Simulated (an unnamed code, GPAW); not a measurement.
**InTe (model structure): what the settings do to the optical spectrum**

Settings are changed, step by step, from a base run on InTe (model structure). The structure is a model built here, which may or may not match a known phase. The cell is first relaxed with the unnamed code.

Method: DFT, revPBE, plane-wave PAW (GPAW data sets), scalar-relativistic, RPA, optical limit, in GPAW 26.7.0.

## (1) The structure

The cell holds 4 atoms: 2 Te and 2 In. Its edges and angles: a = 4.298 Å, b = 4.298 Å, c = 35.071 Å, α = 90.0°, β = 90.0°, γ = 120.0°. All Se replaced by Te in a single layer of InSe. Vacuum lies along c. The height across the vacuum is the one that the program set for its solve, not the one typed.

## (2) Relaxation

The structure was built or cut out here, so it is relaxed before any spectrum is computed.

This step: DFT, revPBE, plane-wave PAW, default files, scalar-relativistic, relaxation (unnamed code).

input.yaml reads:

```yaml
crystal:
  lattice:
    - [4.2975840272, 2.9e-09, 0.0]
    - [-2.1487920161, 3.721816941, 0.0]
    - [0.0, 0.0, 21.30730456]
  atoms:
    - { symbol: Te, position: [0.3333333333, 0.6666666667, 0.63224258] }
    - { symbol: Te, position: [0.3333333333, 0.6666666667, 0.36775742] }
    - { symbol: In, position: [0.0, 0.0, 0.56962125] }
    - { symbol: In, position: [0.0, 0.0, 0.43037875] }
  periodic: [true, true, false]
kpoints:
  mp_grid: { grid: [6, 6, 1] }
scf:
  occupations: { method: fermi_dirac, width: 0.05 }
hamiltonian:
  xc: revpbe
output:
  forces: true
  stress: true
relax:
  f_tol: 0.02
  max_steps: 50
  cell: {}
```

Launch:

```console
> dft run input.yaml --threads 1 --pin off --max-ram 4096MiB --backend cpu --events-out ev --progress --plain --runs-dir out
```

Numbers of over 12 decimals in the logs are rounded to 6 here.

What it wrote:

```text
[...]
cell:  # Å, volume = 598.8365 Å³
    - [4.440329, 2.989479829642514e-9, 0]
    - [-2.220165, 3.845438, 0]
    - [0, 0, 35.070932]
  atoms:
    - { symbol: Te, position: [0.333333, 0.666667, 0.383648] }
    - { symbol: Te, position: [0.333333, 0.666667, 0.223901] }
    - { symbol: In, position: [-1.6439810432168793e-17, 1.8503717076202506e-17, 0.344423] }
    - { symbol: In, position: [-1.5941694448423367e-17, 1.8503717075815265e-17, 0.263125] }
[key lines of the parts left out:]
SCF converged after 8 iterations
Free energy (F): -25181.790407 eV
Fermi energy:    -4.674355 eV
P = ½ c Tr σ = 0.0151 N/m
```

Run time: 58 s. Hardware: 1 thread of Arm Neoverse V2, shared host; peak memory 0.62 GiB.

With the open boundary the program solves in a cell lengthened to 35.1 Å along the normal; volumes below are of that cell.

Step by step:

```tsv
step	energy less that of the first step (eV)	largest force component (eV/Å)	volume (Å³)
1	0.0000	1.0829	560.95
2	0.1284	2.2593	581.71
3	-0.1519	0.0632	585.32
4	-0.1597	0.0490	594.97
5	-0.1605	0.0036	598.84
6*	-0.1622	0.0038	598.84
```

Relaxation steps marked * repeat the geometry before them on a plane-wave basis chosen anew for their cell, so energy and pressure can jump there. Relaxation step 2 was tried and not accepted.

Forces are held to the 12 operations that the run works with; a distortion that breaks them can't arise in this run.

```tsv
cell as run	before	after	change
a (Å)	4.298	4.440	+3.3 %
b (Å)	4.298	4.440	+3.3 %
```

The atoms that moved most (Å, along periodic axes as changes of fractional coordinates times the final cell, across vacuum about the mean position):

```tsv
atom	dx	dy	dz	length
In3	0.000	0.000	-0.058	0.058
In4	0.000	0.000	0.058	0.058
Te2	0.000	0.000	0.016	0.016
Te1	0.000	0.000	-0.016	0.016
```

Final coordinates:

```cif
data_structure
_symmetry_space_group_name_H-M 'P 1'
_symmetry_Int_Tables_number 1
_cell_length_a 4.4403
_cell_length_b 4.4403
_cell_length_c 35.0709
_cell_angle_alpha 90.000
_cell_angle_beta 90.000
_cell_angle_gamma 120.000
_cell_volume 598.84
loop_
_atom_site_label
_atom_site_type_symbol
_atom_site_fract_x
_atom_site_fract_y
_atom_site_fract_z
_atom_site_occupancy
Te1 Te 0.33333 0.66667 0.38365 1
Te2 Te 0.33333 0.66667 0.22390 1
In3 In 0.00000 0.00000 0.34442 1
In4 In 0.00000 0.00000 0.26313 1
```

The relaxation ends with a largest force component of 0.0038 eV/Å.

## (3) Ground state

First the ground state: is it a metal or has it a gap?

This step: DFT, revPBE, plane-wave PAW (GPAW data sets), scalar-relativistic, ground state (GPAW 26.7.0).

The cell differs from the one that the last finished run ended in (c 35.071 → 21.307 Å).

gs.py reads:

```python
from ase import Atoms
from ase.dft.bandgap import bandgap
from gpaw import GPAW, PW, FermiDirac

atoms = Atoms(['Te', 'Te', 'In', 'In'],
              cell=[[4.440329110898, 0.000000002972, 0.000000000000],
                    [-2.220164558023, 3.845437809715, 0.000000000000],
                    [0.000000000000, 0.000000000000, 21.307304560000]],
              scaled_positions=[[0.333333333333, 0.666666666667, 0.631468843000],
                                [0.333333333333, 0.666666666667, 0.368531157000],
                                [1.000000000000, 0.000000000000, 0.566906453000],
                                [1.000000000000, 0.000000000000, 0.433093547000]],
              pbc=[True, True, False])
atoms.calc = GPAW(mode=PW(450), xc='revPBE', kpts={'size': (6, 6, 1), 'gamma': True},
                  occupations=FermiDirac(0.05), maxiter=150, txt='gs.txt')
print('energy (eV)', atoms.get_potential_energy())
print('Fermi level (eV)', atoms.calc.get_fermi_level())
print('valence electrons', atoms.calc.get_number_of_electrons())
print('gap (eV)', bandgap(atoms.calc, output=None)[0])
print('direct gap (eV)', bandgap(atoms.calc, direct=True, output=None)[0])
atoms.calc.write('gs.gpw')
```

Launch:

```console
> OMP_NUM_THREADS=1 python gs.py
```

What it wrote:

```text
__  _  _
 | _ |_)|_||  |
 |__||  | ||/\| - 26.7.0

Versions:
  Python: 3.12.14
  ASE:    3.29.0
  Numpy:  2.5.5
  Scipy:  1.18.1
  Libxc:  7.0.0

Input parameters:
  mode=PW(ecut=450.000000),
  kpts=MonkhorstPack(size=(6, 6, 1), gamma=True),
  maxiter=150,
  occupations=Occupations(name='fermi-dirac', width=0.05, fixmagmom=False),
  xc=XC(name='revPBE')

Diagonalizing LCAO Hamiltonian
Converting LCAO to pw mode

[...]
|         24 |         3.107 |     0.000 |
|         25 |         3.171 |     0.000 |

Gap: 1.237 eV
Transition (v -> c):
  (s=0, k=1, n=18, [0.17, 0.00, 0.00]) -> (s=0, k=0, n=19, [0.00, 0.00, 0.00])
Direct/indirect transitions are different
Direct gap: 1.252 eV
Transition at: (s=0, k=0, n=18, [0.00, 0.00, 0.00])
vacuum-level: 3.646  # V

--- standard output ---
energy (eV) -12.237595
Fermi level (eV) -1.044014
valence electrons 38.0
gap (eV) 1.237348
direct gap (eV) 1.251619
[key lines of the parts left out:]
Converged in 11 steps
Free energy:     -12.237595
dipole moment: (-18.212978, -23.902143, -0.000605)  # |e|*Ang
```

This step gave:

```
energy                 : -12.24 eV
Fermi energy           : -1.044 eV
gap on the k-mesh      : 1.237 eV
direct gap on the mesh : 1.252 eV
electrons              : 38
```

There is a gap, 1.24 eV on this mesh (points off the mesh can give less), so no carriers' term is needed.

## (4) Bands for the response

The response needs many more empty bands than the density does.

This step: DFT, revPBE, plane-wave PAW (GPAW data sets), scalar-relativistic, bands at fixed density (GPAW 26.7.0).

nscf.py reads:

```python
from ase.dft.bandgap import bandgap
from gpaw import GPAW, FermiDirac

calc = GPAW('gs.gpw').fixed_density(kpts={'size': (17, 17, 1), 'gamma': True}, nbands=80, convergence={'bands': 74},
                                    occupations=FermiDirac(0.001), txt='nscf.txt')
print('gap (eV)', bandgap(calc, output=None)[0])
print('direct gap (eV)', bandgap(calc, direct=True, output=None)[0])
print('top band over the Fermi level (eV)', min(calc.get_eigenvalues(kpt=k)[73] for k in range(len(calc.get_ibz_k_points()))) - calc.get_fermi_level())
calc.write('full.gpw', mode='all')
```

Launch:

```console
> OMP_NUM_THREADS=1 python nscf.py
```

What it wrote:

```text
Diagonalizing LCAO Hamiltonian
Converting LCAO to pw mode
convergence criteria:
- Maximum integral of absolute [eigenst]ate change: 4e-08 eV^2 / valence electron
maximum number of iterations: 150

SCF iterations
|iter     |      energy | eigst |  dens |
|iter:   1||             | +3.52 |       |
|iter:   2||             | +2.16 |       |
|iter:   3||             | +1.32 |       |
[...]
|iter:  18||             | -6.68 |       |
|iter:  19||             | -7.06 |       |
|iter:  20||             | -7.41c|       |
SCF steps: 20
  __  _  _
 | _ |_)|_||  |
 |__||  | ||/\| - 26.7.0

Versions:
  Python: 3.12.14
  ASE:    3.29.0
  Numpy:  2.5.5
  Scipy:  1.18.1
  Libxc:  7.0.0

Input parameters:
  mode=PW(ecut=450.000000),
  convergence={'bands': 74},
  gpts=array([ 24,  24, 105]),
  kpts=MonkhorstPack(size=(17, 17, 1), gamma=True),
  maxiter=150,
  nbands=80,
  occupations=Occupations(name='fermi-dirac', width=0.001, fixmagmom=False),
  parallel={},
  xc=XC(name='revPBE')

--- standard output ---
gap (eV) 1.201405
direct gap (eV) 1.251619
top band over the Fermi level (eV) 16.396042
```

Numbers from this step:

| Item | Value |
| --- | --- |
| gap on the k-mesh | 1.201 eV |

## (5) Dielectric function, RPA

Local fields let the induced charge screen the field inside the cell, which as a rule lowers ε, most along directions where the density is uneven.

This step: DFT, revPBE, plane-wave PAW (GPAW data sets), scalar-relativistic, RPA, optical limit (GPAW 26.7.0).

df.py reads:

```python
from gpaw.response.df import DielectricFunction

df = DielectricFunction('full.gpw', frequencies={'type': 'nonlinear', 'domega0': 0.03, 'omega2': 8},
                        ecut=50,
                        eta=0.1,
                        nbands=74,
                        truncation='2D',
                        txt='df.txt')
for direction in ['x', 'z']:
    df.get_polarizability(xc='RPA', direction=direction, filename=f'df_{direction}.csv')
```

Launch:

```console
> OMP_NUM_THREADS=1 python df.py
```

What it wrote:

```text
Using integrator: PointIntegrator
NonLinearFrequencyDescriptor(from 0.000 to 32.540 eV, 405 points)
Nonperiodic BCs:  [False False  True]
Using integrator: PointIntegrator
NonLinearFrequencyDescriptor(from 0.000 to 32.540 eV, 405 points)
Nonperiodic BCs:  [False False  True]

Calculating chi0 body with:
    Ground state adapter containing:
    Number of spins: 1
    Number of kpoints: 289
    Number of irreducible kpoints: 33
    Number of completely occupied states: 19
    Number of partially occupied states: 19

    Linear response parametrization:
    q_c: [0.0, 0.0, 0.0]
[...]
Calculating chi0 optical extensions with:
    Ground state adapter containing:
    Number of spins: 1
    Number of kpoints: 289
    Number of irreducible kpoints: 33
    Number of completely occupied states: 19
    Number of partially occupied states: 19

    Linear response parametrization:
    Number of frequency points: 405
    Planewave cutoff: 50.0
    Number of bands: 74
    Number of planewaves: 307
    Broadening (eta): 0.1
Integrating chi0 head and wings.

Symmetries of q_c:
    Direct symmetries (Uq -> q): 12
    Indirect symmetries (TUq -> q): 12
In total 24 allowed symmetries.

33 groups of equivalent kpoints. 88.581315% reduction.

Integral kind: spectral function wings
```

Read-outs, printed or worked out from the files:

| Item | Value |
| --- | --- |
| static polarisability along x | 5.180 Å |
| strongest absorbance peak | 3.665 eV |
| peak absorbance | 22.90 % |

The absorbance of the free sheet, E ∥ x has structure finer than the step of the table below, so its rows give means over 0.5 eV, whole bins alone (the curve runs from 0 to 16.3 eV). Peaks (eV: height): 3.68: 22.8, 5.32: 16.8.

Values under the direct gap are tails of Lorentzian lines. Absorbance of the free sheet, E ∥ x against photon energy; means over each step:

```tsv
photon energy (eV)	absorbance of the free sheet, E ∥ x (%)
0.5	0.0182
1.0	0.0959
1.5	0.791
2.0	2.65
2.5	5.27
3.0	13.7
3.5	19.0
4.0	13.9
4.5	12.2
5.0	12.9
5.5	14.7
6.0	12.3
6.5	9.78
7.0	7.49
7.5	6.58
8.0	6.32
8.5	5.71
9.0	4.86
9.5	5.27
10.0	4.80
10.5	3.36
11.0	2.76
11.5	2.37
12.0	2.64
12.5	2.92
13.0	2.87
13.5	2.87
14.0	2.42
14.5	2.23
15.0	2.64
15.5	2.41
16.0	2.37
```

## (6) Scissors of 0.5 eV

The gap is opened by hand; the transitions move up and the static response falls.

Edit df.py of step 5 so:

```diff
@@ -7,4 +7,5 @@
                         truncation='2D',
+                        eshift=0.5,
                         txt='df.txt')
-for direction in ['x', 'z']:
+for direction in ['x']:
     df.get_polarizability(xc='RPA', direction=direction, filename=f'df_{direction}.csv')
```

Launch:

```console
> OMP_NUM_THREADS=1 python df.py
```

What it wrote:

```text
Using integrator: PointIntegrator
NonLinearFrequencyDescriptor(from 0.000 to 32.540 eV, 405 points)
Nonperiodic BCs:  [False False  True]
Using integrator: PointIntegrator
NonLinearFrequencyDescriptor(from 0.000 to 32.540 eV, 405 points)
Nonperiodic BCs:  [False False  True]

Calculating chi0 body with:
    Ground state adapter containing:
    Number of spins: 1
    Number of kpoints: 289
    Number of irreducible kpoints: 33
    Number of completely occupied states: 19
    Number of partially occupied states: 19

    Linear response parametrization:
    q_c: [0.0, 0.0, 0.0]
[...]
Calculating chi0 optical extensions with:
    Ground state adapter containing:
    Number of spins: 1
    Number of kpoints: 289
    Number of irreducible kpoints: 33
    Number of completely occupied states: 19
    Number of partially occupied states: 19

    Linear response parametrization:
    Number of frequency points: 405
    Planewave cutoff: 50.0
    Number of bands: 74
    Number of planewaves: 307
    Broadening (eta): 0.1
Integrating chi0 head and wings.

Symmetries of q_c:
    Direct symmetries (Uq -> q): 12
    Indirect symmetries (TUq -> q): 12
In total 24 allowed symmetries.

33 groups of equivalent kpoints. 88.581315% reduction.

Integral kind: spectral function wings
```

This step gave:

* static polarisability along x: 4.585 Å
* strongest absorbance peak: 4.162 eV
* peak absorbance: 25.18 %

The absorbance of the free sheet has structure finer than the step of the table below, so its rows give means over 0.5 eV, whole bins alone (the curve runs from 0 to 16.3 eV). Peaks (eV: height): base run 3.68: 22.8, 5.32: 16.8; scissors of 0.5 eV 4.16: 25.2, 5.82: 18.2.

The runs together. The absorbance of the free sheet by photon energy; means over each step:

```tsv
photon energy (eV)	base run (%)	scissors of 0.5 eV (%)
0.5	0.0182	0.0107
1.0	0.0959	0.0477
1.5	0.791	0.156
2.0	2.65	1.05
2.5	5.27	3.31
3.0	13.7	6.26
3.5	19.0	15.7
4.0	13.9	21.2
4.5	12.2	15.5
5.0	12.9	13.4
5.5	14.7	14.1
6.0	12.3	16.0
6.5	9.78	13.3
7.0	7.49	10.6
7.5	6.58	8.07
8.0	6.32	7.07
8.5	5.71	6.76
9.0	4.86	6.09
9.5	5.27	5.18
10.0	4.80	5.60
10.5	3.36	5.09
11.0	2.76	3.56
11.5	2.37	2.92
12.0	2.64	2.50
12.5	2.92	2.79
13.0	2.87	3.08
13.5	2.87	3.03
14.0	2.42	3.02
14.5	2.23	2.55
15.0	2.64	2.34
15.5	2.41	2.77
16.0	2.37	2.53
```

The static polarisability goes from 5.18 to 4.58 Å and the strongest peak goes from 3.67 to 4.16 eV.

## (7) Local-field cutoff, 100 eV

The size of the dielectric matrix is changed.

df.py reads:

```python
from gpaw.response.df import DielectricFunction

df = DielectricFunction('full.gpw', frequencies={'type': 'nonlinear', 'domega0': 0.03, 'omega2': 8},
                        ecut=100,
                        eta=0.1,
                        nbands=74,
                        truncation='2D',
                        txt='df.txt')
for direction in ['z']:
    df.get_polarizability(xc='RPA', direction=direction, filename=f'df_{direction}.csv')
```

Launch:

```console
> OMP_NUM_THREADS=1 python df.py
```

What it wrote:

```text
Using integrator: PointIntegrator
NonLinearFrequencyDescriptor(from 0.000 to 32.540 eV, 405 points)
Nonperiodic BCs:  [False False  True]
Using integrator: PointIntegrator
NonLinearFrequencyDescriptor(from 0.000 to 32.540 eV, 405 points)
Nonperiodic BCs:  [False False  True]

Calculating chi0 body with:
    Ground state adapter containing:
    Number of spins: 1
    Number of kpoints: 289
    Number of irreducible kpoints: 33
    Number of completely occupied states: 19
    Number of partially occupied states: 19

    Linear response parametrization:
    q_c: [0.0, 0.0, 0.0]
    Number of frequency points: 405
    Planewave cutoff: 100.0
    Number of bands: 74
    Number of planewaves: 863
    Broadening (eta): 0.1

Integrating chi0 body.

Symmetries of q_c:
    Direct symmetries (Uq -> q): 12
    Indirect symmetries (TUq -> q): 12
In total 24 allowed symmetries.

33 groups of equivalent kpoints. 88.581315% reduction.

Integral kind: spectral function

Calculating chi0 optical extensions with:
    Ground state adapter containing:
    Number of spins: 1
    Number of kpoints: 289
    Number of irreducible kpoints: 33
    Number of completely occupied states: 19
    Number of partially occupied states: 19

    Linear response parametrization:
    Number of frequency points: 405
    Planewave cutoff: 100.0
    Number of bands: 74
    Number of planewaves: 863
    Broadening (eta): 0.1
Integrating chi0 head and wings.

Symmetries of q_c:
    Direct symmetries (Uq -> q): 12
    Indirect symmetries (TUq -> q): 12
In total 24 allowed symmetries.

33 groups of equivalent kpoints. 88.581315% reduction.

Integral kind: spectral function wings
```

The run ended with an error.

## (8) Broadening, 0.3 eV

Only the lines' width or shape changes, not the transitions.

df.py reads:

```python
from gpaw.response.df import DielectricFunction

df = DielectricFunction('full.gpw', frequencies={'type': 'nonlinear', 'domega0': 0.03, 'omega2': 8},
                        ecut=50,
                        eta=0.3,
                        nbands=74,
                        truncation='2D',
                        txt='df.txt')
for direction in ['x']:
    df.get_polarizability(xc='RPA', direction=direction, filename=f'df_{direction}.csv')
```

Launch:

```console
> OMP_NUM_THREADS=1 python df.py
```

What it wrote:

```text
Using integrator: PointIntegrator
NonLinearFrequencyDescriptor(from 0.000 to 32.540 eV, 405 points)
Nonperiodic BCs:  [False False  True]
Using integrator: PointIntegrator
NonLinearFrequencyDescriptor(from 0.000 to 32.540 eV, 405 points)
Nonperiodic BCs:  [False False  True]

Calculating chi0 body with:
    Ground state adapter containing:
    Number of spins: 1
    Number of kpoints: 289
    Number of irreducible kpoints: 33
    Number of completely occupied states: 19
    Number of partially occupied states: 19

    Linear response parametrization:
    q_c: [0.0, 0.0, 0.0]
[...]
Calculating chi0 optical extensions with:
    Ground state adapter containing:
    Number of spins: 1
    Number of kpoints: 289
    Number of irreducible kpoints: 33
    Number of completely occupied states: 19
    Number of partially occupied states: 19

    Linear response parametrization:
    Number of frequency points: 405
    Planewave cutoff: 50.0
    Number of bands: 74
    Number of planewaves: 307
    Broadening (eta): 0.3
Integrating chi0 head and wings.

Symmetries of q_c:
    Direct symmetries (Uq -> q): 12
    Indirect symmetries (TUq -> q): 12
In total 24 allowed symmetries.

33 groups of equivalent kpoints. 88.581315% reduction.

Integral kind: spectral function wings
```

Numbers from this step:

```
static polarisability along x : 5.143 Å
strongest absorbance peak     : 3.643 eV
peak absorbance               : 16.65 %
```

The absorbance of the free sheet has structure finer than the step of the table below, so its rows give means over 0.5 eV, whole bins alone (the curve runs from 0 to 16.3 eV). Peaks (eV: height): base run 3.68: 22.8, 5.32: 16.8; broadening, 0.3 eV 3.64: 16.7, 5.32: 14.1.

The runs together. Table of absorbance of the free sheet by photon energy; means over each step:

```tsv
photon energy (eV)	base run (%)	broadening, 0.3 eV (%)
0.5	0.0182	0.0529
1.0	0.0959	0.264
1.5	0.791	1.07
2.0	2.65	2.80
2.5	5.27	5.91
3.0	13.7	11.8
3.5	19.0	15.7
4.0	13.9	14.1
4.5	12.2	12.3
5.0	12.9	12.8
5.5	14.7	13.6
6.0	12.3	11.9
6.5	9.78	9.90
7.0	7.49	8.06
7.5	6.58	7.00
8.0	6.32	6.49
8.5	5.71	5.91
9.0	4.86	5.34
9.5	5.27	5.27
10.0	4.80	4.75
10.5	3.36	3.76
11.0	2.76	3.13
11.5	2.37	2.79
12.0	2.64	2.87
12.5	2.92	3.02
13.0	2.87	2.99
13.5	2.87	2.90
14.0	2.42	2.62
14.5	2.23	2.50
15.0	2.64	2.63
15.5	2.41	2.56
16.0	2.37	2.57
```

The static polarisability goes from 5.18 to 5.14 Å and the strongest peak goes from 3.67 to 3.64 eV.

(Continued in part 2 of 2.)

[Machine, clock and banner lines and Python warnings are left out of the logs.]

[Logs are printed without paths, hosts, clocks, repeated set-up lines and the standing remarks that a program may print on its own settings, such as how far it seeks lower states.]

[Hosts, paths, dates, database ids (printed as entryN), source tags and the programs' standing remarks are cut or masked in the printed files.]
